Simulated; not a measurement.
**O_i (void) (−2) in a 72-atom cell of MgF2 (P4_2/mnm)**

How does the lattice of MgF2 (P4_2/mnm) respond to O_i (void) at charge −2, and which states lie at the filling edge? The model is a cell of 72 host atoms with 1 O put in.

Program: an electronic-structure code. Level of theory: plane-wave PAW DFT, PBEsol; relaxation and single points of a defect supercell at fixed charge in a uniform background. Results are calculated unless marked as measured.

### Step 1. The starting structure

The cell holds 73 atoms: 24 Mg, 48 F and 1 O. Cell: a = 9.279 Å, b = 9.279 Å, c = 9.191 Å, α = 90.0°, β = 90.0°, γ = 90.0°. It derives from MgF2 (space group P4_2/mnm). Nearest the centre at fractional (0.000, 0.250, 0.250): O73 at 0.00 Å, F6 at 1.84 Å, F45 at 1.84 Å, F40 at 1.84 Å, F11 at 1.84 Å, Mg26 at 2.44 Å, Mg8 at 2.44 Å, Mg37 at 2.44 Å. The cell carries charge −2.

As a file:

```xyz
73
Lattice="9.2787 0.0000 0.0000 0.0000 9.2787 0.0000 0.0000 0.0000 9.1909" Properties=species:S:1:pos:R:3 pbc="T T T"
Mg    2.3197    2.3197    1.5318
Mg    0.0000    0.0000    0.0000
F     3.2315    3.2315    0.0000
F     3.7276    0.9118    1.5318
F     1.4079    1.4079    0.0000
F     0.9118    3.7276    1.5318
Mg    2.3197    2.3197    4.5955
Mg    0.0000    0.0000    3.0636
F     3.2315    3.2315    3.0636
F     3.7276    0.9118    4.5955
F     1.4079    1.4079    3.0636
F     0.9118    3.7276    4.5955
Mg    2.3197    2.3197    7.6591
Mg    0.0000    0.0000    6.1273
F     3.2315    3.2315    6.1273
F     3.7276    0.9118    7.6591
F     1.4079    1.4079    6.1273
F     0.9118    3.7276    7.6591
Mg    2.3197    6.9591    1.5318
Mg    0.0000    4.6394    0.0000
F     3.2315    7.8709    0.0000
F     3.7276    5.5512    1.5318
F     1.4079    6.0472    0.0000
F     0.9118    8.3669    1.5318
Mg    2.3197    6.9591    4.5955
Mg    0.0000    4.6394    3.0636
F     3.2315    7.8709    3.0636
F     3.7276    5.5512    4.5955
F     1.4079    6.0472    3.0636
F     0.9118    8.3669    4.5955
Mg    2.3197    6.9591    7.6591
Mg    0.0000    4.6394    6.1273
F     3.2315    7.8709    6.1273
F     3.7276    5.5512    7.6591
F     1.4079    6.0472    6.1273
F     0.9118    8.3669    7.6591
Mg    6.9591    2.3197    1.5318
Mg    4.6394    0.0000    0.0000
F     7.8709    3.2315    0.0000
F     8.3669    0.9118    1.5318
F     6.0472    1.4079    0.0000
F     5.5512    3.7276    1.5318
Mg    6.9591    2.3197    4.5955
Mg    4.6394    0.0000    3.0636
F     7.8709    3.2315    3.0636
F     8.3669    0.9118    4.5955
F     6.0472    1.4079    3.0636
F     5.5512    3.7276    4.5955
Mg    6.9591    2.3197    7.6591
Mg    4.6394    0.0000    6.1273
F     7.8709    3.2315    6.1273
F     8.3669    0.9118    7.6591
F     6.0472    1.4079    6.1273
F     5.5512    3.7276    7.6591
Mg    6.9591    6.9591    1.5318
Mg    4.6394    4.6394    0.0000
F     7.8709    7.8709    0.0000
F     8.3669    5.5512    1.5318
F     6.0472    6.0472    0.0000
F     5.5512    8.3669    1.5318
Mg    6.9591    6.9591    4.5955
Mg    4.6394    4.6394    3.0636
F     7.8709    7.8709    3.0636
F     8.3669    5.5512    4.5955
F     6.0472    6.0472    3.0636
F     5.5512    8.3669    4.5955
Mg    6.9591    6.9591    7.6591
Mg    4.6394    4.6394    6.1273
F     7.8709    7.8709    6.1273
F     8.3669    5.5512    7.6591
F     6.0472    6.0472    6.1273
F     5.5512    8.3669    7.6591
O     0.0000    2.3197    2.2977
```

Known beforehand: the electronic dielectric constant, (2.03, 2.03, 2.06), and the static one, (5.73, 5.73, 4.84), from a response run on this crystal (DFPT, PBEsol) at that run's own cell.

The cell's shortest repeat is 9.2 Å.

### Step 2. Relaxing the atoms, PBEsol

Each atom starts 0.05 Å or so off its site in a random direction: a symmetric start keeps its symmetry, and would miss off-centre moves and Jahn–Teller distortions. Forces are taken at one point at (¼, ¼, ¼). The cell holds 2 electrons more than the neutral one, with a uniform background that keeps it neutral on the whole.

The input, qm2.relax/input.yaml:

```yaml
crystal:
  lattice:
    - [4.63936861, 0.0, 0.0]
    - [0.0, 4.63936861, 0.0]
    - [0.0, 0.0, 3.06364118]
  atoms:
    - { symbol: Mg, position: [0.5, 0.5, 0.5] }
    - { symbol: Mg, position: [0.0, 0.0, 0.0] }
    - { symbol: F, position: [0.69653738, 0.69653738, 0.0] }
    - { symbol: F, position: [0.80346262, 0.19653738, 0.5] }
    - { symbol: F, position: [0.30346262, 0.30346262, 0.0] }
    - { symbol: F, position: [0.19653738, 0.80346262, 0.5] }
  supercell: [2, 2, 3]
  defects: [{ interstitial: { symbol: O, position: [0.0, 0.25, 0.25] } }]
total_charge: -2
basis:
  ecutwfc: 420
  xc_grid: 2
hamiltonian:
  xc: pbesol
  pseudopotentials: { kind: paw, paw: { folder: soft_1 }, xc_functional: pbe }
kpoints:
  mp_grid: { grid: [1, 1, 1], shift: [0.25, 0.25, 0.25] }
scf:
  occupations: { method: fixed }
  max_iter: 60
output:
  forces: true
  charged_corrections: { epsilon: [2.03, 2.03, 2.06], static_epsilon: [5.73, 5.73, 4.84] }
relax:
  f_tol: 0.02
  max_steps: 80
  random_displacement: { amplitude: 0.05, seed: 5282 }
checkpoint:
  write: "../qm2.relax.run"
  compress: false
  write_wavefunctions: true
  write_every: 100000
```

Started as:

```bash
$ dft run input.yaml --threads 4 --pin off --max-ram 7536MiB --backend cpu --events-out ev --progress --plain --runs-dir out
```

Numbers of over 12 decimals in the logs are rounded to 6 here.

Log:

```text
[... repeated set-up lines and file paths are left out, and long positions are rounded to six places ...]
Engine: dft, aarch64-unknown-linux-gnu
Pseudopotentials: kind: paw
Pseudopotential: Mg, paw, valence charge 10, recommended cutoff 420 eV (normal), soft_1/Mg.paw
Pseudopotential: F, paw, valence charge 7, recommended cutoff 420 eV (normal), soft_1/F.paw
Pseudopotential: O, paw, valence charge 6, recommended cutoff 420 eV (normal), soft_1/O.paw
Functional definition: PBEsol
  exchange = pbesol_x
  correlation = pbesol_c
Crystal: 73 atoms, lattice volume = 791.292 Å³
Basis set: ecut = 420 eV, 15483 PW (Γ), exchange–correlation on 128×128×128 points (8 copies of the dense FFT grid, shifted against one another)
Bands: 365, of which v1, the nominal top of the filled ones, is band 292 counted from 1 (291 counted from 0)
Symmetry: 1 space group operations
k-points: 1
Non-local potential: Mg, projectors of the file, l = 0: 3, l = 1: 2, l = 2: 1
Non-local potential: F, projectors of the file, l = 0: 2, l = 1: 2, l = 2: 1
Non-local potential: O, projectors of the file, l = 0: 2, l = 1: 2, l = 2: 1
PAW form: soft (Blöchl's): semilocal exchange-correlation on the pseudo side does not see the compensation charge
PAW frozen core: Mg, regenerated for the run's functional, and the local potential with it (the file was generated under x = pbe(κ = 0.804, μ = 0.219515), c = pbe(β = 0.066725))
PAW frozen core: F, regenerated for the run's functional, and the local potential with it (the file was generated under x = pbe(κ = 0.804, μ = 0.219515), c = pbe(β = 0.066725))
PAW frozen core: O, regenerated for the run's functional, and the local potential with it (the file was generated under x = pbe(κ = 0.804, μ = 0.219515), c = pbe(β = 0.066725))
PAW one-centre angular grid: Mg, 110 points (default); XC on 64 Gauss nodes
PAW one-centre angular grid: F, 110 points (default); XC on 64 Gauss nodes
PAW one-centre angular grid: O, 110 points (default); XC on 64 Gauss nodes
Initial density: superposition of atomic densities (chi_scale 0.1, normalization cell, long waves kept (reshape's long-wave potential 0.14 eV rms))
Initial wavefunctions: pseudopotential atomic-orbital guess
Functional: x = pbesol(κ = 0.804, μ = 0.123457), c = pbesol(β = 0.046)
SCF iter   1: F=—  HF=-84989.796210 eV  |F-HF|=—  |Δ(HF+E_count)|=         —  Δρ=1.25e-1  dr2=9.20e1  ethr=3.10e-3  ⟨swp⟩=5.0  Hψ=1221  notcnv=0  defer=70
preconditioner: auto → Resta (q_TF=auto, 2.594 Å⁻¹)  ε∞=3.1  [insulator: Δε(μ)=2.020 eV  Ē_g=18.251 eV  n_scr=250 (ndim 8)  ℏωp=26.1 eV  f_vac=0.004  ε∞_Penn≈3.1]
SCF iter   2: F=—  HF=-84972.708045 eV  |F-HF|=—  |Δ(HF+E_count)|=    1.71e1  Δρ=1.11e-1  dr2=1.71e2  ethr=3.10e-3  ⟨swp⟩=4.0  Hψ=673  notcnv=0  defer=70
SCF iter   3: F=—  HF=-84972.843671 eV  |F-HF|=—  |Δ(HF+E_count)|=   1.36e-1  Δρ=6.61e-2  dr2=4.51e1  ethr=3.10e-3  ⟨swp⟩=3.0  Hψ=738  notcnv=0  defer=69
SCF iter   4: F=—  HF=-84968.017284 eV  |F-HF|=—  |Δ(HF+E_count)|=    4.83e0  Δρ=4.55e-2  dr2=2.81e1  ethr=3.10e-3  ⟨swp⟩=2.0  Hψ=542  notcnv=0  defer=69
SCF iter   5: F=—  HF=-84963.317967 eV  |F-HF|=—  |Δ(HF+E_count)|=    4.70e0  Δρ=2.48e-2  dr2=1.16e1  ethr=3.10e-3  ⟨swp⟩=2.0  Hψ=542  notcnv=0  defer=69
SCF iter   6: F=—  HF=-84962.774610 eV  |F-HF|=—  |Δ(HF+E_count)|=   5.43e-1  Δρ=3.70e-2  dr2=1.58e1  ethr=1.99e-3  ⟨swp⟩=2.0  Hψ=542  notcnv=0  defer=69
SCF iter   7: F=—  HF=-84962.135155 eV  |F-HF|=—  |Δ(HF+E_count)|=   6.39e-1  Δρ=3.50e-2  dr2=8.67e0  ethr=1.99e-3  ⟨swp⟩=2.0  Hψ=539  notcnv=0  defer=69
SCF iter   8: F=—  HF=-84961.857845 eV  |F-HF|=—  |Δ(HF+E_count)|=   2.77e-1  Δρ=1.20e-2  dr2=1.70e0  ethr=1.48e-3  ⟨swp⟩=2.0  Hψ=391  notcnv=0  defer=69
SCF iter   9: F=—  HF=-84961.794786 eV  |F-HF|=—  |Δ(HF+E_count)|=   6.31e-2  Δρ=8.75e-3  dr2=7.55e-1  ethr=2.91e-4  ⟨swp⟩=2.0  Hψ=298  notcnv=0  defer=69
SCF iter  10: F=—  HF=-84961.760210 eV  |F-HF|=—  |Δ(HF+E_count)|=   3.46e-2  Δρ=6.72e-3  dr2=2.04e-1  ethr=1.29e-4  ⟨swp⟩=2.0  Hψ=297  notcnv=0  defer=69
SCF iter  11: F=—  HF=-84961.744329 eV  |F-HF|=—  |Δ(HF+E_count)|=   1.59e-2  Δρ=5.31e-3  dr2=2.98e-1  ethr=3.50e-5  ⟨swp⟩=2.0  Hψ=540  notcnv=0  defer=71
SCF iter  12: F=—  HF=-84961.735310 eV  |F-HF|=—  |Δ(HF+E_count)|=   9.02e-3  Δρ=6.19e-3  dr2=3.74e-1  ethr=3.50e-5  ⟨swp⟩=2.0  Hψ=300  notcnv=0  defer=70
SCF iter  13: F=—  HF=-84961.733711 eV  |F-HF|=—  |Δ(HF+E_count)|=   1.60e-3  Δρ=2.50e-3  dr2=4.59e-2  ethr=3.50e-5  ⟨swp⟩=1.0  Hψ=296  notcnv=0  defer=69
SCF iter  14: F=—  HF=-84961.731936 eV  |F-HF|=—  |Δ(HF+E_count)|=   1.78e-3  Δρ=2.74e-3  dr2=1.75e-2  ethr=7.86e-6  ⟨swp⟩=2.0  Hψ=300  notcnv=0  defer=71
SCF iter  15: F=—  HF=-84961.743907 eV  |F-HF|=—  |Δ(HF+E_count)|=   1.20e-2  Δρ=2.67e-2  dr2=4.90e0  ethr=3.00e-6  ⟨swp⟩=2.0  Hψ=445  notcnv=0  defer=71  recentre
SCF iter  16: F=—  HF=-84961.732491 eV  |F-HF|=—  |Δ(HF+E_count)|=   1.14e-2  Δρ=2.88e-3  dr2=3.55e-2  ethr=3.00e-6  ⟨swp⟩=2.0  Hψ=446  notcnv=0  defer=71
SCF iter  17: F=—  HF=-84961.731855 eV  |F-HF|=—  |Δ(HF+E_count)|=   6.36e-4  Δρ=4.01e-3  dr2=1.06e-1  ethr=3.00e-6  ⟨swp⟩=2.0  Hψ=297  notcnv=0  defer=69  recentre
SCF iter  18: F=—  HF=-84961.732613 eV  |F-HF|=—  |Δ(HF+E_count)|=   7.58e-4  Δρ=2.95e-3  dr2=5.03e-2  ethr=3.00e-6  ⟨swp⟩=2.0  Hψ=297  notcnv=0  defer=69
SCF iter  19: F=—  HF=-84961.731992 eV  |F-HF|=—  |Δ(HF+E_count)|=   6.20e-4  Δρ=2.49e-3  dr2=4.04e-2  ethr=3.00e-6  ⟨swp⟩=1.0  Hψ=296  notcnv=0  defer=69
SCF iter  20: F=—  HF=-84961.731515 eV  |F-HF|=—  |Δ(HF+E_count)|=   4.78e-4  Δρ=1.90e-3  dr2=2.50e-2  ethr=3.00e-6  ⟨swp⟩=1.0  Hψ=296  notcnv=0  defer=69
SCF iter  21: F=—  HF=-84961.731660 eV  |F-HF|=—  |Δ(HF+E_count)|=   1.45e-4  Δρ=2.14e-3  dr2=3.03e-2  ethr=3.00e-6  ⟨swp⟩=1.0  Hψ=296  notcnv=0  defer=69
SCF iter  22: F=—  HF=-84961.731639 eV  |F-HF|=—  |Δ(HF+E_count)|=   2.07e-5  Δρ=2.10e-3  dr2=2.98e-2  ethr=3.00e-6  ⟨swp⟩=1.0  Hψ=296  notcnv=0  defer=69
SCF iter  23: F=—  HF=-84961.731451 eV  |F-HF|=—  |Δ(HF+E_count)|=   1.89e-4  Δρ=1.89e-3  dr2=2.18e-2  ethr=3.00e-6  ⟨swp⟩=1.0  Hψ=296  notcnv=0  defer=69
SCF iter  24: F=—  HF=-84961.732837 eV  |F-HF|=—  |Δ(HF+E_count)|=   1.39e-3  Δρ=1.29e-2  dr2=1.16e0  ethr=3.00e-6  ⟨swp⟩=2.0  Hψ=445  notcnv=0  defer=70  recentre
SCF iter  25: F=—  HF=-84961.731310 eV  |F-HF|=—  |Δ(HF+E_count)|=   1.53e-3  Δρ=1.81e-3  dr2=2.25e-2  ethr=3.00e-6  ⟨swp⟩=2.0  Hψ=299  notcnv=0  defer=71
SCF iter  26: F=—  HF=-84961.731921 eV  |F-HF|=—  |Δ(HF+E_count)|=   6.11e-4  Δρ=2.77e-3  dr2=5.06e-2  ethr=3.00e-6  ⟨swp⟩=1.0  Hψ=296  notcnv=0  defer=69  recentre
[...]
SCF iter  34: F=—  HF=-84961.732862 eV  |F-HF|=—  |Δ(HF+E_count)|=   4.89e-6  Δρ=3.78e-4  dr2=9.52e-4  ethr=3.85e-8  ⟨swp⟩=1.0  Hψ=296  notcnv=0  defer=69
SCF iter  35: F=—  HF=-84961.732858 eV  |F-HF|=—  |Δ(HF+E_count)|=   4.02e-6  Δρ=2.00e-4  dr2=2.73e-4  ethr=3.85e-8  ⟨swp⟩=1.0  Hψ=296  notcnv=0  defer=69
SCF iter  36: F=—  HF=-84961.732857 eV  |F-HF|=—  |Δ(HF+E_count)|=   9.55e-7  Δρ=8.45e-5  dr2=4.55e-5  ethr=3.85e-8  ⟨swp⟩=1.0  Hψ=296  notcnv=0  defer=69
SCF iter  37: F=—  HF=-84961.732857 eV  |F-HF|=—  |Δ(HF+E_count)|=   5.36e-8  Δρ=7.49e-5  dr2=4.05e-5  ethr=7.78e-9  ⟨swp⟩=1.0  Hψ=296  notcnv=0  defer=69
SCF iter  38: F=-84961.732857 eV  HF=-84961.732857 eV  |F-HF|=1.49e-7  |Δ(HF+E_count)|=   1.61e-7  Δρ=5.91e-6  dr2=1.91e-7  ethr=1.71e-9  ⟨swp⟩=2.0  Hψ=666  notcnv=0
SCF 1 converged in 38 iterations: F = -84961.732857 eV  dr2 = 1.91e-7
  greatest PAW one-centre occupation: 1.000 electrons in one spin orbital (limit 2), on the Mg atom at site 43 (counted from 0), in its partial waves of l = 0
relax step   1: F+E_penalty+E_count = -84961.73285688 eV  Δ(F+E_penalty+E_count) = +0.000e0 eV  max|allowed force component| = 6.857e0 eV/Å  Δτ_max = 0.0000 Å  (38 SCF iters, dr2 threshold 1.00e-5 eV, accepted)
[... the SCF cycles and remarks between the steps are left out from here to the last step ...]
relax step   2: F+E_penalty+E_count = -84966.77216970 eV  Δ(F+E_penalty+E_count) = -5.039e0 eV  max|allowed force component| = 4.130e0 eV/Å  Δτ_max = 0.1950 Å  (16 SCF iters, dr2 threshold 1.00e-4 eV, accepted)
relax step   3: F+E_penalty+E_count = -84970.87484429 eV  Δ(F+E_penalty+E_count) = -4.103e0 eV  max|allowed force component| = 2.456e0 eV/Å  Δτ_max = 0.1964 Å  (7 SCF iters, dr2 threshold 1.00e-4 eV, accepted)
relax step   4: F+E_penalty+E_count = -84973.62387746 eV  Δ(F+E_penalty+E_count) = -2.749e0 eV  max|allowed force component| = 1.140e0 eV/Å  Δτ_max = 0.2000 Å  (6 SCF iters, dr2 threshold 1.00e-4 eV, accepted)
relax step   5: F+E_penalty+E_count = -84974.39850211 eV  Δ(F+E_penalty+E_count) = -7.746e-1 eV  max|allowed force component| = 5.925e-1 eV/Å  Δτ_max = 0.2000 Å  (6 SCF iters, dr2 threshold 1.00e-4 eV, accepted)
relax step   6: F+E_penalty+E_count = -84974.47861875 eV  Δ(F+E_penalty+E_count) = -8.012e-2 eV  max|allowed force component| = 2.605e-1 eV/Å  Δτ_max = 0.0549 Å  (5 SCF iters, dr2 threshold 7.57e-5 eV, accepted)
relax step   7: F+E_penalty+E_count = -84974.49476506 eV  Δ(F+E_penalty+E_count) = -1.615e-2 eV  max|allowed force component| = 5.021e-2 eV/Å  Δτ_max = 0.0346 Å  (5 SCF iters, dr2 threshold 1.31e-5 eV, accepted)
SCF iter   1: F=—  HF=-84974.494436 eV  |F-HF|=—  |Δ(HF+E_count)|=         —  Δρ=8.46e-4  dr2=2.54e-3  ethr=8.32e-6  ⟨swp⟩=5.0  Hψ=651  notcnv=0  defer=71
SCF iter   2: F=—  HF=-84974.494073 eV  |F-HF|=—  |Δ(HF+E_count)|=   3.63e-4  Δρ=4.46e-4  dr2=7.29e-4  ethr=4.35e-7  ⟨swp⟩=2.0  Hψ=393  notcnv=0  defer=71
SCF iter   3: F=—  HF=-84974.493996 eV  |F-HF|=—  |Δ(HF+E_count)|=   7.74e-5  Δρ=6.28e-5  dr2=1.68e-5  ethr=1.25e-7  ⟨swp⟩=2.0  Hψ=564  notcnv=0  defer=69
SCF iter   4: F=—  HF=-84974.496069 eV  |F-HF|=—  |Δ(HF+E_count)|=   2.07e-3  Δρ=2.47e-5  dr2=2.49e-6  ethr=2.88e-9  ⟨swp⟩=2.0  Hψ=495  notcnv=0  defer=69
SCF iter   5: F=—  HF=-84974.496069 eV  |F-HF|=—  |Δ(HF+E_count)|=   2.11e-7  Δρ=8.24e-6  dr2=3.31e-7  ethr=4.26e-10  ⟨swp⟩=2.0  Hψ=447  notcnv=0  defer=69
SCF iter   6: F=-84974.496069 eV  HF=-84974.496069 eV  |F-HF|=5.56e-8  |Δ(HF+E_count)|=   4.59e-8  Δρ=3.76e-6  dr2=8.82e-8  ethr=1.71e-11  ⟨swp⟩=5.0  Hψ=1164  notcnv=0
SCF 8 converged in 6 iterations: F = -84974.496069 eV  dr2 = 8.82e-8
relax step   8: F+E_penalty+E_count = -84974.49606916 eV  Δ(F+E_penalty+E_count) = -1.304e-3 eV  max|allowed force component| = 3.924e-3 eV/Å  Δτ_max = 0.0083 Å  (6 SCF iters, accepted)
NSCF: frozen V_eff on 1 k-points
the band table was solved once a step of the walk had ended and its energy, with any forces and stress, was formed, with the checks that follow a solve (1521 applications of the Hamiltonian). They found nothing against the state; [...]
SCF converged after 6 iterations
Free energy (F): -84974.496069 eV
Harris-Foulkes:  -84974.496069 eV  (|F-HF|=5.56e-8)
Internal energy: -84974.496069 eV  (E = F + TS)
E sigma→0 (E₀):  -84974.496069 eV
Fermi energy:    5.542856 eV
--- Per-component energies (eV) ---
  E_band       = -9820.799121
  E_kinetic    = 11440.394212
  E_local      = -66051.909953  (includes V_loc(G=0)·N_el)
  E_nonlocal   = 8945.405468
  E_hartree    = 23039.209240
  E_xc         = -4395.852259
  E_vxc        = -5677.822596  (∫ρ·V_xc dr)
  E_paw        = -16632.723462  (= ΣΔE_a)
  E_vpaw       = -4555.319137  (= ΣTr[D̂ρ^β])
  E_aug_tail   = 0.031239  (compensation charges beyond the density's cutoff)
  E_ewald      = -41322.535786
  E_core_change = 3.485231  (= ΣΔE_core)
  E_smearing   = -0.000000  (= −TS)
  E_closure    = 0.000000  (closes the sum)
  E_deformation_potential = -25.913936  (in the stress; not in F)
  Σ components = -84974.496069   (vs F -84974.496069, Δ=0.00e0)
--- Forces (eV/Å), atoms counted from 1 ---
  atom   1  Mg     0.00032968     0.00093871     0.00022137
  atom   2  Mg     0.00204396     0.00134244     0.00121351
  [... 3 atoms left out ...]
  atom   6  F     -0.00107106    -0.00099845    -0.00042812
  [... 1 atom left out ...]
  atom   8  Mg     0.00152863     0.00060688     0.00238700
  [... 2 atoms left out ...]
  atom  11  F      0.00014909     0.00112649    -0.00063067
  atom  12  F      0.00061478    -0.00046176    -0.00017872
  [... 13 atoms left out ...]
  atom  26  Mg    -0.00134916    -0.00078953     0.00145998
  [... 10 atoms left out ...]
  atom  37  Mg    -0.00054322    -0.00163430    -0.00031533
  [... 2 atoms left out ...]
  atom  40  F      0.00163323     0.00070615    -0.00014467
  [... 4 atoms left out ...]
  atom  45  F      0.00120499    -0.00112125     0.00013979
  [... 27 atoms left out ...]
  atom  73  O     -0.00042758    -0.00014824    -0.00161301
  max |Σ_I F_I| component: 1.03e-4 eV/Å
--- Charged-cell corrections in eV (Makov–Payne, q = -2.000 e, ε = [5.730, 5.730, 4.840]) ---
  F (periodic)     = -84974.496069  (uncorrected; the corrections below are reported, never added to it)
  E_corr1          = +1.627891  (monopole, q²α_M/2ε̄L, of the cell on which ε is isotropic)
  F Makov-Payne    = -84972.868178  (F + E_corr1; no measured alignment; for a localised charge, not one spread in a band: unchecked)
  no potential alignment in this run, which stands beside a crystal: run the host's input off dft write-host-input, and read the two finished runs by dft place-levels (neither reads a slab, a wire or a sheet, whose cell leaves a vacuum)
--- Band table (eV) ---
  k-point 0: bands = ["-68.3839", "-68.3837", "-68.3836", "-68.3832", [... 357 left out ...] "17.9249", "17.9857", "18.0244", "18.0947"]
--- Relaxed structure (8 steps of the walk, 8 accepted, 0 SCFs on fresh bases) ---
  F+E_penalty+E_count = -84974.49606916 eV   max|allowed force component| = 3.924e-3 eV/Å
  atoms:
    - { symbol: Mg, position: [0.209325, 0.246951, 0.179852] }
    - { symbol: Mg, position: [-0.003702, -0.008617, -0.004421] }
    [... 3 atoms left out ...]
    - { symbol: F, position: [0.141036, 0.449592, 0.141339] }
    [... 1 atom left out ...]
    - { symbol: Mg, position: [-0.003379, 0.040503, 0.320759] }
    [... 2 atoms left out ...]
    - { symbol: F, position: [0.199226, 0.108847, 0.359355] }
    - { symbol: F, position: [0.103704, 0.397072, 0.506199] }
    [... 13 atoms left out ...]
    - { symbol: Mg, position: [0.002861, 0.459639, 0.320786] }
    [... 10 atoms left out ...]
    - { symbol: Mg, position: [0.790168, 0.253196, 0.179858] }
    [... 2 atoms left out ...]
    - { symbol: F, position: [0.858475, 0.050548, 0.141305] }
    [... 4 atoms left out ...]
    - { symbol: F, position: [0.800222, 0.391289, 0.359347] }
    [... 27 atoms left out ...]
    - { symbol: O, position: [-0.000257, 0.250071, 0.250270] }
```

It took 2.3 min on 4 threads of Arm Neoverse V1, shared host; peak memory 1.8 GiB; 8.7 min of CPU time.

The steps of the relaxation:

```csv
step,energy less that of the first step (eV),largest force component (eV/Å)
1,0.0000,6.8569
2,-5.0393,4.1296
3,-9.1420,2.4557
4,-11.8910,1.1404
5,-12.6656,0.5925
6,-12.7458,0.2605
7,-12.7619,0.0502
8,-12.7632,0.0039
```

The atoms that moved most (Å, from the sites as typed, ahead of the random displacement, the mean shift of all atoms taken out):

```csv
atom,dx,dy,dz,length
F6,0.399,0.444,-0.236,0.642
F40,-0.399,-0.443,-0.236,0.641
F45,-0.444,0.399,0.236,0.641
F11,0.443,-0.398,0.236,0.641
Mg8,-0.029,0.375,-0.119,0.395
Mg1,-0.375,-0.029,0.118,0.394
Mg37,0.375,0.029,0.118,0.394
Mg26,0.029,-0.375,-0.118,0.394
```

The largest force component ends at 0.0039 eV/Å, within the tolerance of 0.02 eV/Å. The energy fell by 12.76 eV, counted from the randomly displaced start.

Neighbours of O73 at the end:

```
atom  distance (Å)
Mg37         2.050
 Mg1         2.050
 Mg8         2.050
Mg26         2.050
 F11         2.480
  F6         2.480
 F40         2.480
 F45         2.480
```

[end of part 1 of 2]

[Logs are printed without paths, hosts, clocks, repeated set-up lines and the standing remarks that a program may print on its own settings, such as how far it seeks lower states.]

[Hosts, paths, dates, database ids (printed as entryN), source tags and the programs' standing remarks are cut or masked in the printed files.]

[A defect's name tells the site on which it was built; relaxed atoms can leave that site.]

[For some hosts the program warned that the k-mesh of the response run may be too coarse for force constants and the static dielectric constant; such warnings are not shown here.]
